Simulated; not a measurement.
# Band gap of B2O3 (Cmc2_1) from density functionals to GW, part 2 of 2

Aim: the gap of B2O3 (Cmc2_1) at several levels of theory on one structure, with the time that each takes.

Density functionals, hybrids and G0W0, plane waves, PAW. Known limits of the many-body steps: finite bands, screening cutoff and k mesh; no spin-orbit coupling in G0W0.

So far. Step 5 (PBE0 on the 6×6×6 mesh): Over mesh and listed points the gap is 11.407 eV, from k = (0.167, -0.167, 0.333) to k = Γ. The least direct gap found is 11.632 eV, at k = Γ. PBE0 against HSE06: 11.407 − 10.643 = +0.764 eV, with the same mesh, files and cutoff, and both edges at the same k points. Step 6 (G0W0@LDA, 6×6×6 mesh, 409 empty bands, screening to 180 …): Over all 52 irreducible mesh points the G0W0 gap is 11.274 eV, from k = (0.167, -0.167, 0.333) to k = Γ.

In doubt: masses and optical values from hybrid runs of this build are listed as unsure (step 7), which bears on the screening that GW takes from such a start.

### Step 7. G0W0@HSE06, 6×6×6 mesh, 190 empty bands, screening to 108 eV, PAW set soft_1 files

This step: G0W0 on HSE06, plane waves, PAW; PAW set soft_1.

Contents of input.yaml:

```yaml
crystal:
  lattice:
    - [3.9086529575, -2.3092248122, 0.0]
    - [3.9086529575, 2.3092248122, 0.0]
    - [0.0, 0.0, 4.1334285]
  atoms:
    - { symbol: B, position: [0.32444873, 0.00555993, 0.43220547] }
    - { symbol: B, position: [0.67555127, 0.99444007, 0.93220547] }
    - { symbol: B, position: [0.00555993, 0.32444873, 0.93220547] }
    - { symbol: B, position: [0.99444007, 0.67555127, 0.43220547] }
    - { symbol: O, position: [0.24511893, 0.75488107, 0.49981437] }
    - { symbol: O, position: [0.75488107, 0.24511893, 0.99981437] }
    - { symbol: O, position: [0.66052302, 0.92112219, 0.58158635] }
    - { symbol: O, position: [0.33947698, 0.07887781, 0.08158635] }
    - { symbol: O, position: [0.92112219, 0.66052302, 0.08158635] }
    - { symbol: O, position: [0.07887781, 0.33947698, 0.58158635] }
kpoints:
  mp_grid: { grid: [6, 6, 6] }
hamiltonian:
  xc: hse06
  pseudopotentials: { kind: paw, paw: { folder: soft_1 } }
scf:
  occupations: { method: fixed }
gw:
  n_empty_bands: 190
  ecut_chi: 108
  qp_bands: [v3, c3]
  qp_kpoints: band_edges
  screening: { model: contour_deformation }
```

Launch:

```bash
dft run input.yaml --threads 3 --pin off --max-ram 92160MiB --backend cuda --events-out ev --progress --plain --runs-dir out --devices 1 --max-vram 13GiB
```

Numbers of over 12 decimals in the logs are rounded to 6 here.

The program printed:

```text
GPUs: using 1 of 1 available (devices: 1).
[...]
GPU FFT provider: cuFFT
GPU libraries: cuBLAS 13.8.2, cuFFT 12.4.0, cuSOLVER 12.3.4
Crystal: 10 atoms, lattice volume = 74.616 Å³
Basis set: ecut = 420 eV, 1459 PW (Γ)
Bands: 34, of which v1, the nominal top of the filled ones, is band 24 counted from 1 (23 counted from 0)
Symmetry: 4 space group operations
[...]
k-points: 52 of 216 (time reversal used)
[...]
1    22      3.5831   -26.3023     3.9866   -21.7200  0.8424     2.9858     2.9874  root
     1    23      4.2428   -27.1313     4.0113   -22.6158  0.8422     3.7375     3.7386  root
[...]
51    24      3.9523   -26.8561     4.1342   -22.1580  0.8403     3.3869     3.3884  root
    51    25     16.1112    -8.3970    -4.4104   -14.1064  0.8730    17.4162    17.4102  root
    51    26     16.1112    -8.3970    -4.4104   -14.1064  0.8730    17.4162    17.4102  root
    51    27     16.2611    -8.9097    -4.3683   -14.5682  0.8715    17.5574    17.5513  root
[key lines of the parts left out:]
Free energy (F): -4036.860866 eV
Fermi energy:    4.492157 eV
```

Run time: 2.5 min. Hardware: 1 × NVIDIA H100 80GB HBM3 (shared by 6 runs) with 3 threads of AMD EPYC 7R13 (Zen 3), shared host; peak memory 2.7 GiB; 3.9 min of CPU time.

This step gave:

```yaml
bands_summed: 214
rpa_eps_infinity_on_this_mesh_eigenvalues: 2.547, 2.584, 2.634
plane_waves_in_the_screening_matrix: 191
g0w0_gap_over_the_corrected_points: 11.94 eV
k_of_the_valence_top: 0.1667, -0.1667, 0.3333
k_of_the_conduction_bottom: 0, 0, 0
starting_gap_on_the_mesh: 10.64 eV
z_at_the_valence_top: 0.8413
z_at_the_conduction_bottom: 0.8836
least_direct_g0w0_gap_over_the_corrected_points: 12.18 eV
```

Over all 52 irreducible mesh points the G0W0 gap is 11.938 eV, from k = (0.167, -0.167, 0.333) to k = Γ. The HSE06 gap of this run on the mesh is 10.643 eV. The two states that bound the G0W0 gap lie that far apart at the start, so the correction of the gap is 11.938 − 10.643 = +1.295 eV. G0W0@HSE06 against G0W0@LDA with 214 bands (a further run, in the table below): 11.938 − 11.085 = +0.853 eV, with the same mesh, files and cutoffs, and both edges at the same k points.

### Step 8. G0W0@r2SCAN, 6×6×6 mesh, 190 empty bands, screening to 108 eV, PAW set soft_1 files

This step: G0W0 on r2SCAN, plane waves, PAW; PAW set soft_1.

Changes to input.yaml since step 7:

```diff
@@ -19,3 +19,3 @@
 hamiltonian:
-  xc: hse06
+  xc: r2scan
   pseudopotentials: { kind: paw, paw: { folder: soft_1 } }
```

The program printed:

```text
GPUs: using 1 of 1 available (devices: 1).
[...]
GPU FFT provider: cuFFT
GPU libraries: cuBLAS 13.8.2, cuFFT 12.4.0, cuSOLVER 12.3.4
Crystal: 10 atoms, lattice volume = 74.616 Å³
Basis set: ecut = 500 eV, 1913 PW (Γ), exchange–correlation on 144×144×128 points (64 copies of the dense FFT grid, shifted against one another)
Bands: 34, of which v1, the nominal top of the filled ones, is band 24 counted from 1 (23 counted from 0)
[...]
1    23      5.1437   -27.1006     4.2757   -21.7209  0.8296     4.0330     4.0398  root
[...]
51    24      4.8912   -26.8556     4.3979   -21.2791  0.8278     3.7046     3.7126  root
    51    25     15.8661    -8.4700    -4.5324   -14.4234  0.8637    17.2954    17.2870  root
    51    26     15.8661    -8.4700    -4.5324   -14.4234  0.8637    17.2954    17.2870  root
    51    27     15.9988    -9.0319    -4.4926   -14.9631  0.8618    17.4461    17.4374  root
[key lines of the parts left out:]
SCF converged after 8 iterations
Free energy (F): -4047.478807 eV
Fermi energy:    5.428111 eV
```

Elapsed: 4 min, on 1 × NVIDIA H100 80GB HBM3 (shared by 6 runs) with 3 threads; peak memory 1.9 GiB; 7.6 min of CPU time.

This step gave:

| Property | Result |
| --- | --- |
| bands summed | 214 |
| RPA ε∞ on this mesh (eigenvalues) | 2.685, 2.723, 2.787 |
| plane waves in the screening matrix | 191 |
| G0W0 gap over the corrected points | 11.52 eV |
| k of the valence top | 0.1667, -0.1667, 0.3333 |
| k of the conduction bottom | 0, 0, 0 |
| starting gap on the mesh | 9.370 eV |
| Z at the valence top | 0.8292 |
| Z at the conduction bottom | 0.8745 |
| least direct G0W0 gap over the corrected points | 11.79 eV |

Over all 52 irreducible mesh points the G0W0 gap is 11.517 eV, from k = (0.167, -0.167, 0.333) to k = Γ. The r2SCAN gap of this run on the mesh is 9.370 eV. The two states that bound the G0W0 gap lie that far apart at the start, so the correction of the gap is 11.517 − 9.370 = +2.147 eV. G0W0@r2SCAN against G0W0@HSE06 with 214 bands: 11.517 − 11.938 = −0.421 eV. The runs also differ in plane-wave cutoff (420 eV and 500 eV), so how much of this comes from the start alone is not known.

### Step 9. All levels together

Each gap is the least one over the points named; times are wall times on shared hosts, not benchmarks. A G0W0 time includes the run's own self-consistent start. Runs with listed points see these and the mesh alone, so an edge that moves elsewhere is missed. Rows marked * are further runs, not shown as steps, whose inputs differ from the G0W0 step on the same start in the columns given; solver thresholds can differ too.

| level | mesh | files, cutoff | bands summed, screening | points | gap (eV) | valence top | conduction bottom | least direct gap (eV) | time |
| --- | --- | --- | --- | --- | --- | --- | --- | --- | --- |
| LDA | 6×6×6 | soft_1 PAW, 420 eV | - | mesh and path | 8.388 | (0.167, -0.167, 0.333) | Γ | 8.680 | 12 s |
| r2SCAN | 6×6×6 | soft_1 PAW, 500 eV | - | mesh and listed points | 9.370 | (0.167, -0.167, 0.333) | Γ | 9.641 | 9.2 s |
| HSE06 | 6×6×6 | soft_1 PAW, 420 eV | - | mesh and listed points | 10.643 | (0.167, -0.167, 0.333) | Γ | 10.870 | 58 s |
| PBE0 | 6×6×6 | soft_1 PAW, 420 eV | - | mesh and listed points | 11.407 | (0.167, -0.167, 0.333) | Γ | 11.632 | 69 s |
| G0W0@LDA* | 6×6×6 | soft_1 PAW, 420 eV | 91, 54 eV | all 52 irreducible mesh points | 11.079 | (0.167, -0.167, 0.333) | Γ | 11.340 | 75 s |
| G0W0@LDA* | 6×6×6 | soft_1 PAW, 420 eV | 214, 108 eV | all 52 irreducible mesh points | 11.085 | (0.167, -0.167, 0.333) | Γ | 11.367 | 91 s |
| G0W0@LDA | 6×6×6 | soft_1 PAW, 420 eV | 433, 180 eV | all 52 irreducible mesh points | 11.274 | (0.167, -0.167, 0.333) | Γ | 11.555 | 4.9 min |
| G0W0@HSE06 | 6×6×6 | soft_1 PAW, 420 eV | 214, 108 eV | all 52 irreducible mesh points | 11.938 | (0.167, -0.167, 0.333) | Γ | 12.184 | 2.5 min |
| G0W0@r2SCAN | 6×6×6 | soft_1 PAW, 500 eV | 214, 108 eV | all 52 irreducible mesh points | 11.517 | (0.167, -0.167, 0.333) | Γ | 11.792 | 4 min |

### Step 10. What came out

```
LDA, over mesh and path                                          : 8.388 eV
r2SCAN, over mesh and listed points                              : 9.370 eV
HSE06, over mesh and listed points                               : 10.643 eV
PBE0, over mesh and listed points                                : 11.407 eV
G0W0@LDA (433 bands, 6×6×6), over all 52 irreducible mesh points : 11.274 eV
G0W0@HSE06, over all 52 irreducible mesh points                  : 11.938 eV
G0W0@r2SCAN, over all 52 irreducible mesh points                 : 11.517 eV
known limits                                                     : finite bands, screening cutoff and k mesh; no spin-orbit coupling in G0W0
```

In words: The rows run from 8.388 eV (LDA) to 11.938 eV (G0W0@HSE06). They differ in plane-wave cutoff, bands and screening cutoff of G0W0 and the points over which the gap was sought as well as in level, so only pairs that share these are like for like. HSE06 against LDA: 10.643 − 8.388 = +2.255 eV, with the same mesh, files and cutoff, and both edges at the same k points. PBE0 against HSE06: 11.407 − 10.643 = +0.764 eV, with the same mesh, files and cutoff, and both edges at the same k points. G0W0@HSE06 against G0W0@LDA with 214 bands: 11.938 − 11.085 = +0.853 eV, with the same mesh, files and cutoffs, and both edges at the same k points. G0W0@LDA (433 bands, 6×6×6) moves the gap of its own start on the mesh by 11.274 − 8.388 = +2.886 eV, between the same two levels. Both edges that LDA shows over mesh and path lie at k points where levels were corrected. Levels at other points were not corrected, so a lower G0W0 gap elsewhere in the zone is not ruled out. G0W0@HSE06 moves the gap of its own start on the mesh by 11.938 − 10.643 = +1.295 eV, between the same two levels. Both edges that HSE06 shows over mesh and listed points lie at k points where levels were corrected. Levels at other points were not corrected, so a lower G0W0 gap elsewhere in the zone is not ruled out. G0W0@r2SCAN moves the gap of its own start on the mesh by 11.517 − 9.370 = +2.147 eV, between the same two levels. Both edges that r2SCAN shows over mesh and listed points lie at k points where levels were corrected. Levels at other points were not corrected, so a lower G0W0 gap elsewhere in the zone is not ruled out. For G0W0@LDA: from 91 bands and 54 eV to 433 bands and 180 eV the gap moves by 11.274 − 11.079 = +0.195 eV (rung by rung 11.079, 11.085, 11.274 eV); bands and screening cutoff rise together, so their parts are not told apart. A line in one over the bands through the two highest rungs gives 11.274 + (11.274 − 11.085) × 214 / (433 − 214) = 11.459 eV, and through the pair below 11.085 + (11.085 − 11.079) × 91 / (214 − 91) = 11.089 eV. The two differ by 0.370 eV, not under the 0.030 eV asked, so the law does not hold well over these rungs and the limit is not known. The other G0W0 rows are shown at one basis each (214 bands), so their distance from the limit is not known here. The G0W0 runs are scalar-relativistic. No pair of G0W0 runs that differ in the mesh alone is shown (6×6×6 is a supercell whose nearest images lie 25 Å apart), so the error from the mesh is not known here. G0W0@LDA runs of this series with other atomic data on the same mesh, not shown as steps, give 11.105 eV (hard PAW, 930 eV, 214 bands, screening to 108 eV; the table's row with the same empty bands and screening cutoff has 11.085 eV); where bands and cutoffs differ too, the part of the files is not isolated.

[Paths, hosts, dates, memory and timing lines, banners, echoed tables and standing remarks are left out of the program output.]

[Logs are printed without paths, hosts, clocks, repeated set-up lines and the standing remarks that a program may print on its own settings, such as how far it seeks lower states.]

[Runs of the session that timed out or met a known fault of the program may be left out.]

[Cells called generated may have been cut or substituted from an entry of the Crystallography Open Database or the Materials Project.]

[Hosts, paths, dates, database ids (printed as entryN), source tags and the programs' standing remarks are cut or masked in the printed files.]

[Where an RPA ε∞ is given, it is that of the G0W0 mesh and is not shown converged in it. Names of k-points follow the symmetry that the program found, which can be lower than the space group named. Band edges on a path are those of the sampled points; other points can move an edge, and change direct to indirect where valleys lie close.]

[Hybrid gaps are those of their k-mesh and are not shown converged in it.]
